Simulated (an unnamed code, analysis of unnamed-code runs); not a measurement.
**V_O (F centre) (0) in a 135-atom cell of Li2O (Fm-3m)**

One charge state (0) of a vacancy in Li2O (Fm-3m), run in a cell of 135 host atoms with 1 O taken out.

Method: plane-wave PAW DFT, LDA; relaxation and single points of a defect supercell, in the unnamed code.

**1. Starting point**

The cell holds 134 atoms: 90 Li and 44 O. Its edges and angles: a = 9.533 Å, b = 9.533 Å, c = 15.888 Å, α = 60.0°, β = 60.0°, γ = 60.0°. It derives from Li2O (space group Fm-3m). Nearest the centre at fractional (0.333, 0.667, 0.600): Li37 at 1.95 Å, Li71 at 1.95 Å, Li22 at 1.95 Å, Li67 at 1.95 Å, Li86 at 1.95 Å, Li83 at 1.95 Å, Li25 at 1.95 Å, Li41 at 1.95 Å.

The host's dielectric constants go in as inputs: 2.93 for the electrons alone, 6.74 with the ions, computed on the host (DFPT, PBEsol, on the LDA cell), and a cell off the functional's own equilibrium shifts the ionic part.

The cell's shortest repeat is 9.5 Å.

**2. Geometry, LDA**

Random displacements of about 0.05 Å break the site symmetry at the start, so that the relaxation can reach a distorted minimum if there is one. Forces are taken at the zone centre alone.

q0.relax_smeared/input.yaml reads:

```yaml
crystal:
  lattice:
    - [0.0, 2.24695394, 2.24695394]
    - [2.24695394, 0.0, 2.24695394]
    - [2.24695394, 2.24695394, 0.0]
  atoms:
    - { symbol: Li, position: [0.75, 0.75, 0.75] }
    - { symbol: Li, position: [0.25, 0.25, 0.25] }
    - { symbol: O, position: [0.0, 0.0, 0.0] }
  supercell: [3, 3, 5]
  defects: [{ vacancy: 86 }]
basis:
  ecutwfc: 420
  xc_grid: 2
hamiltonian:
  xc: lda
kpoints:
  mp_grid: { grid: [1, 1, 1] }
scf:
  occupations: { method: fermi_dirac, width: 0.01 }
  max_iter: 100
output:
  forces: true
  charged_corrections: { epsilon: 2.93, static_epsilon: 6.74 }
relax:
  f_tol: 0.01
  max_steps: 80
  random_displacement: { amplitude: 0.05, seed: 8 }
checkpoint:
  write: "../q0.relax_smeared.run"
  compress: false
  write_wavefunctions: true
  write_every: 100000
```

Launch:

```bash
$ dft run input.yaml --threads 4 --pin off --max-ram 7536MiB --backend cpu --events-out ev --progress --plain --runs-dir out
```

Numbers of over 12 decimals in the logs are rounded to 6 here.

The program printed:

```text
[... repeated set-up lines and file paths are left out, and long positions are rounded to six places ...]
Engine: dft, x86_64-unknown-linux-gnu
Pseudopotentials: kind: paw
Pseudopotential: Li, paw, valence charge 3, recommended cutoff 420 eV (normal), Li.paw
Pseudopotential: O, paw, valence charge 6, recommended cutoff 420 eV (normal), O.paw
Functional definition: SPW92
  exchange = slater_x
  correlation = pw_c
Crystal: 134 atoms, lattice volume = 1020.998 Å³
Basis set: ecut = 420 eV, 19973 PW (Γ), exchange–correlation on 128×128×216 points (8 copies of the dense FFT grid, shifted against one another)
Bands: 401, of which v1, the nominal top of the filled ones, is band 267 counted from 1 (266 counted from 0)
Symmetry: 1 space group operations
k-points: 1
Non-local potential: Li, projectors of the file, l = 0: 3, l = 1: 2, l = 2: 1
Non-local potential: O, projectors of the file, l = 0: 2, l = 1: 2, l = 2: 1
PAW form: soft (Blöchl's): semilocal exchange-correlation on the pseudo side does not see the compensation charge
PAW frozen core: O, regenerated for the run's functional, and the local potential with it (the file was generated under x = pbe(κ = 0.804, μ = 0.219515), c = pbe(β = 0.066725))
PAW one-centre angular grid: Li, 110 points (default); XC on 64 Gauss nodes
PAW one-centre angular grid: O, 110 points (default); XC on 64 Gauss nodes
Initial density: superposition of atomic densities (neutral atoms: chi_scale 0, normalization atom), corrected by the library's trained network
Initial wavefunctions: pseudopotential atomic-orbital guess
Functional: x = slater, c = lda
SCF iter   1: F=—  HF=-42726.005437 eV  |F-HF|=—  |Δ(HF+E_count)|=         —  Δρ=1.63e-2  dr2=2.48e0  ethr=1.77e-3  ⟨swp⟩=5.0  Hψ=1565  notcnv=0  defer=92
preconditioner: auto → Resta (q_TF=auto, 2.449 Å⁻¹)  ε∞=3.0  [insulator: Δε(μ)=3.236 eV  Ē_g=15.346 eV  σ=0.010 eV  W_gap=1.00  n_scr=262 (ndim 8)  ℏωp=21.9 eV  f_vac=0.000  D(μ)=0.00/eV (n_scr^D=0)  ε∞_Penn≈3.0]
SCF iter   2: F=—  HF=-42725.044317 eV  |F-HF|=—  |Δ(HF+E_count)|=   9.61e-1  Δρ=5.78e-3  dr2=3.83e-1  ethr=4.64e-4  ⟨swp⟩=3.0  Hψ=655  notcnv=0  defer=128
SCF iter   3: F=—  HF=-42724.864802 eV  |F-HF|=—  |Δ(HF+E_count)|=   1.80e-1  Δρ=1.16e-3  dr2=2.87e-2  ethr=7.18e-5  ⟨swp⟩=2.0  Hψ=546  notcnv=0  defer=128
SCF iter   4: F=—  HF=-42724.856271 eV  |F-HF|=—  |Δ(HF+E_count)|=   8.53e-3  Δρ=2.92e-4  dr2=4.05e-3  ethr=5.38e-6  ⟨swp⟩=2.0  Hψ=469  notcnv=0  defer=128
SCF iter   5: F=—  HF=-42724.854920 eV  |F-HF|=—  |Δ(HF+E_count)|=   1.35e-3  Δρ=1.09e-4  dr2=4.70e-4  ethr=7.58e-7  ⟨swp⟩=2.0  Hψ=375  notcnv=0  defer=128
SCF iter   6: F=—  HF=-42724.855378 eV  |F-HF|=—  |Δ(HF+E_count)|=   4.58e-4  Δρ=5.12e-5  dr2=2.52e-5  ethr=8.80e-8  ⟨swp⟩=2.0  Hψ=446  notcnv=0  defer=128
SCF iter   7: F=—  HF=-42724.855371 eV  |F-HF|=—  |Δ(HF+E_count)|=   7.25e-6  Δρ=1.46e-5  dr2=2.63e-6  ethr=4.73e-9  ⟨swp⟩=2.0  Hψ=576  notcnv=0  defer=128
SCF iter   8: F=-42724.855370 eV  HF=-42724.855370 eV  |F-HF|=1.34e-7  |Δ(HF+E_count)|=   6.25e-7  Δρ=3.88e-6  dr2=1.76e-7  ethr=4.68e-10  ⟨swp⟩=3.0  Hψ=805  notcnv=0
SCF 1 converged in 8 iterations: F = -42724.855370 eV  dr2 = 1.76e-7
  greatest PAW one-centre occupation: 1.001 electrons in one spin orbital (limit 2), on the Li atom at site 96 (counted from 0), in its partial waves of l = 0
relax step   1: F+E_penalty+E_count = -42724.85537004 eV  Δ(F+E_penalty+E_count) = +0.000e0 eV  max|allowed force component| = 7.507e-1 eV/Å  Δτ_max = 0.0000 Å  (8 SCF iters, dr2 threshold 2.50e-6 eV, accepted)
[... the SCF cycles and remarks between the steps are left out from here to the last step ...]
relax step   2: F+E_penalty+E_count = -42725.72398386 eV  Δ(F+E_penalty+E_count) = -8.686e-1 eV  max|allowed force component| = 5.055e-1 eV/Å  Δτ_max = 0.0545 Å  (6 SCF iters, dr2 threshold 3.52e-5 eV, accepted)
relax step   3: F+E_penalty+E_count = -42726.32849601 eV  Δ(F+E_penalty+E_count) = -6.045e-1 eV  max|allowed force component| = 1.547e-2 eV/Å  Δτ_max = 0.0655 Å  (6 SCF iters, dr2 threshold 1.60e-5 eV, accepted)
relax step   4: F+E_penalty+E_count = -42726.32849812 eV  Δ(F+E_penalty+E_count) = -2.110e-6 eV  max|allowed force component| = 1.548e-2 eV/Å  Δτ_max = 0.0000 Å  (6 SCF iters, accepted)
SCF iter   1: F=—  HF=-42726.328680 eV  |F-HF|=—  |Δ(HF+E_count)|=         —  Δρ=1.92e-4  dr2=2.56e-4  ethr=9.93e-7  ⟨swp⟩=5.0  Hψ=818  notcnv=0  defer=128
SCF iter   2: F=—  HF=-42726.328655 eV  |F-HF|=—  |Δ(HF+E_count)|=   2.50e-5  Δρ=9.84e-5  dr2=7.21e-5  ethr=4.80e-8  ⟨swp⟩=1.0  Hψ=462  notcnv=0  defer=128
SCF iter   3: F=—  HF=-42726.329253 eV  |F-HF|=—  |Δ(HF+E_count)|=   5.98e-4  Δρ=1.34e-5  dr2=2.02e-6  ethr=1.35e-8  ⟨swp⟩=2.0  Hψ=405  notcnv=0  defer=128
SCF iter   4: F=—  HF=-42726.329252 eV  |F-HF|=—  |Δ(HF+E_count)|=   4.51e-7  Δρ=3.77e-6  dr2=2.27e-7  ethr=3.78e-10  ⟨swp⟩=2.0  Hψ=415  notcnv=0  defer=128
iter 5 did not close the SCF: its close was put off for the readings that it lacked (scf_convergence_deferred on its scf_iter line)
SCF iter   5: F=-42726.329252 eV  HF=-42726.329252 eV  |F-HF|=1.61e-8  |Δ(HF+E_count)|=   5.97e-8  Δρ=1.23e-6  dr2=2.13e-8  ethr=4.24e-11  ⟨swp⟩=2.0  Hψ=406  notcnv=0  defer=128
SCF iter   6: F=-42726.329252 eV  HF=-42726.329252 eV  |F-HF|=2.23e-9  |Δ(HF+E_count)|=   6.38e-9  Δρ=4.17e-7  dr2=2.66e-9  ethr=4.00e-12  ⟨swp⟩=1.0  Hψ=854  notcnv=0
SCF 5 converged in 6 iterations: F = -42726.329252 eV  dr2 = 2.66e-9
relax step   5: F+E_penalty+E_count = -42726.32925210 eV  Δ(F+E_penalty+E_count) = -7.540e-4 eV  max|allowed force component| = 7.753e-3 eV/Å  Δτ_max = 0.0036 Å  (6 SCF iters, accepted)
NSCF: frozen V_eff on 1 k-points
the band table was solved once a step of the walk had ended and its energy, with any forces and stress, was formed, with the checks that follow a solve (1778 applications of the Hamiltonian). They found nothing against the state; [...]
SCF converged after 6 iterations
Free energy (F): -42726.329252 eV
Harris-Foulkes:  -42726.329252 eV  (|F-HF|=2.23e-9)
Internal energy: -42726.329252 eV  (E = F + TS)
E sigma→0 (E₀):  -42726.329252 eV
Fermi energy:    7.268789 eV
--- Per-component energies (eV) ---
  E_band       = -7500.163471
  E_kinetic    = 9869.894831
  E_local      = -24804.785741  (includes V_loc(G=0)·N_el)
  E_nonlocal   = -745.714412
  E_hartree    = 8173.601924
  E_xc         = -4259.649028
  E_vxc        = -5498.071446  (∫ρ·V_xc dr)
  E_paw        = -8158.044831  (= ΣΔE_a)
  E_vpaw       = -2668.802987  (= ΣTr[D̂ρ^β])
  E_aug_tail   = 0.112205  (compensation charges beyond the density's cutoff)
  E_ewald      = -22806.008746
  E_core_change = 4.264545  (= ΣΔE_core)
  E_smearing   = -0.000000  (= −TS)
  E_closure    = 0.000000  (closes the sum)
  Σ components = -42726.329252   (vs F -42726.329252, Δ=0.00e0)
--- Forces (eV/Å), atoms counted from 1 ---
  atom   1  Li    -0.00139043     0.00135119    -0.00106030
  atom   2  Li    -0.00290044    -0.00145717     0.00294499
  [... 9 atoms left out ...]
  atom  12  O     -0.00037971    -0.00221471     0.00011031
  [... 9 atoms left out ...]
  atom  22  Li     0.00054323     0.00225282    -0.00038508
  [... 2 atoms left out ...]
  atom  25  Li     0.00295911     0.00217077    -0.00158048
  [... 11 atoms left out ...]
  atom  37  Li     0.00311747    -0.00195164    -0.00092430
  [... 3 atoms left out ...]
  atom  41  Li    -0.00039365     0.00013746     0.00070131
  [... 12 atoms left out ...]
  atom  54  O     -0.00390449    -0.00246085     0.00614485
  [... 12 atoms left out ...]
  atom  67  Li    -0.00030679     0.00091446     0.00299932
  [... 3 atoms left out ...]
  atom  71  Li     0.00246423    -0.00079268     0.00217606
  [... 11 atoms left out ...]
  atom  83  Li     0.00528376     0.00178965    -0.00282441
  [... 2 atoms left out ...]
  atom  86  Li    -0.00386811    -0.00380945    -0.00440791
  [... 48 atoms left out ...]
  max |Σ_I F_I| component: 8.07e-6 eV/Å
--- Band table (eV) ---
  k-point 0: bands = ["-38.6653", "-38.6195", "-38.6062", "-38.5556", [... 393 left out ...] "16.6453", "16.6652", "16.6770", "16.6785"]
--- Relaxed structure (5 steps of the walk, 5 accepted, 0 SCFs on fresh bases) ---
  F+E_penalty+E_count = -42726.32925210 eV   max|allowed force component| = 7.753e-3 eV/Å
  atoms:
    - { symbol: Li, position: [0.250588, 0.249918, 0.149534] }
    - { symbol: Li, position: [0.083982, 0.082864, 0.049537] }
    [... 9 atoms left out ...]
    - { symbol: O, position: [-0.001092, 0.001382, 0.599610] }
    [... 9 atoms left out ...]
    - { symbol: Li, position: [0.247081, 0.579493, 0.547310] }
    [... 2 atoms left out ...]
    - { symbol: Li, position: [0.247245, 0.579500, 0.755823] }
    [... 11 atoms left out ...]
    - { symbol: Li, position: [0.247294, 0.926988, 0.547326] }
    [... 3 atoms left out ...]
    - { symbol: Li, position: [0.072961, 0.753275, 0.651890] }
    [... 12 atoms left out ...]
    - { symbol: O, position: [0.334031, 0.001837, 0.398165] }
    [... 12 atoms left out ...]
    - { symbol: Li, position: [0.594562, 0.579491, 0.547431] }
    [... 3 atoms left out ...]
    - { symbol: Li, position: [0.420852, 0.405189, 0.651920] }
    [... 11 atoms left out ...]
    - { symbol: Li, position: [0.421021, 0.753228, 0.443037] }
    [... 2 atoms left out ...]
    - { symbol: Li, position: [0.420934, 0.753489, 0.651962] }
    [... 48 atoms left out ...]
```

Run time: 24 s. Hardware: 4 threads of Intel Xeon 6975P-C (Granite Rapids), shared host; peak memory 1.5 GiB.

The steps of the relaxation:

| step | energy less that of the first step (eV) | largest force component (eV/Å) |
| --- | --- | --- |
| 1 | 0.0000 | 0.7507 |
| 2 | -0.8686 | 0.5055 |
| 3 | -1.4731 | 0.0155 |
| 4 | -1.4731 | 0.0155 |
| 5 | -1.4739 | 0.0078 |

The atoms that moved most (Å, from the sites as typed, ahead of the random displacement, the mean shift of all atoms taken out):

| atom | dx | dy | dz | length |
| --- | --- | --- | --- | --- |
| Li86 | 0.052 | 0.051 | 0.050 | 0.089 |
| Li71 | -0.049 | 0.050 | -0.051 | 0.087 |
| Li41 | 0.050 | -0.048 | -0.050 | 0.086 |
| Li83 | -0.050 | -0.049 | 0.049 | 0.085 |
| Li22 | -0.049 | -0.050 | -0.048 | 0.085 |
| Li37 | 0.046 | -0.048 | 0.049 | 0.083 |
| Li67 | -0.048 | 0.047 | 0.048 | 0.083 |
| Li25 | 0.046 | 0.047 | -0.046 | 0.081 |

The largest force component ends at 0.0078 eV/Å, within the tolerance of 0.01 eV/Å. The energy fell by 1.47 eV, counted from the randomly displaced start.

Neighbours of the ideal centre at the end:

| atom | distance (Å) |
| --- | --- |
| Li25 | 2.021 |
| Li37 | 2.026 |
| Li41 | 2.027 |
| Li86 | 2.032 |
| Li67 | 2.033 |
| Li22 | 2.033 |
| Li71 | 2.035 |
| Li83 | 2.036 |

(Continued in part 2 of 2.)

[Logs are printed without paths, hosts, clocks, repeated set-up lines and the standing remarks that a program may print on its own settings, such as how far it seeks lower states.]

[Hosts, paths, dates, database ids (printed as entryN), source tags and the programs' standing remarks are cut or masked in the printed files.]

[A defect's name tells the site on which it was built; relaxed atoms can leave that site.]

[For some hosts the program warned that the k-mesh of the response run may be too coarse for force constants and the static dielectric constant; such warnings are not shown here.]
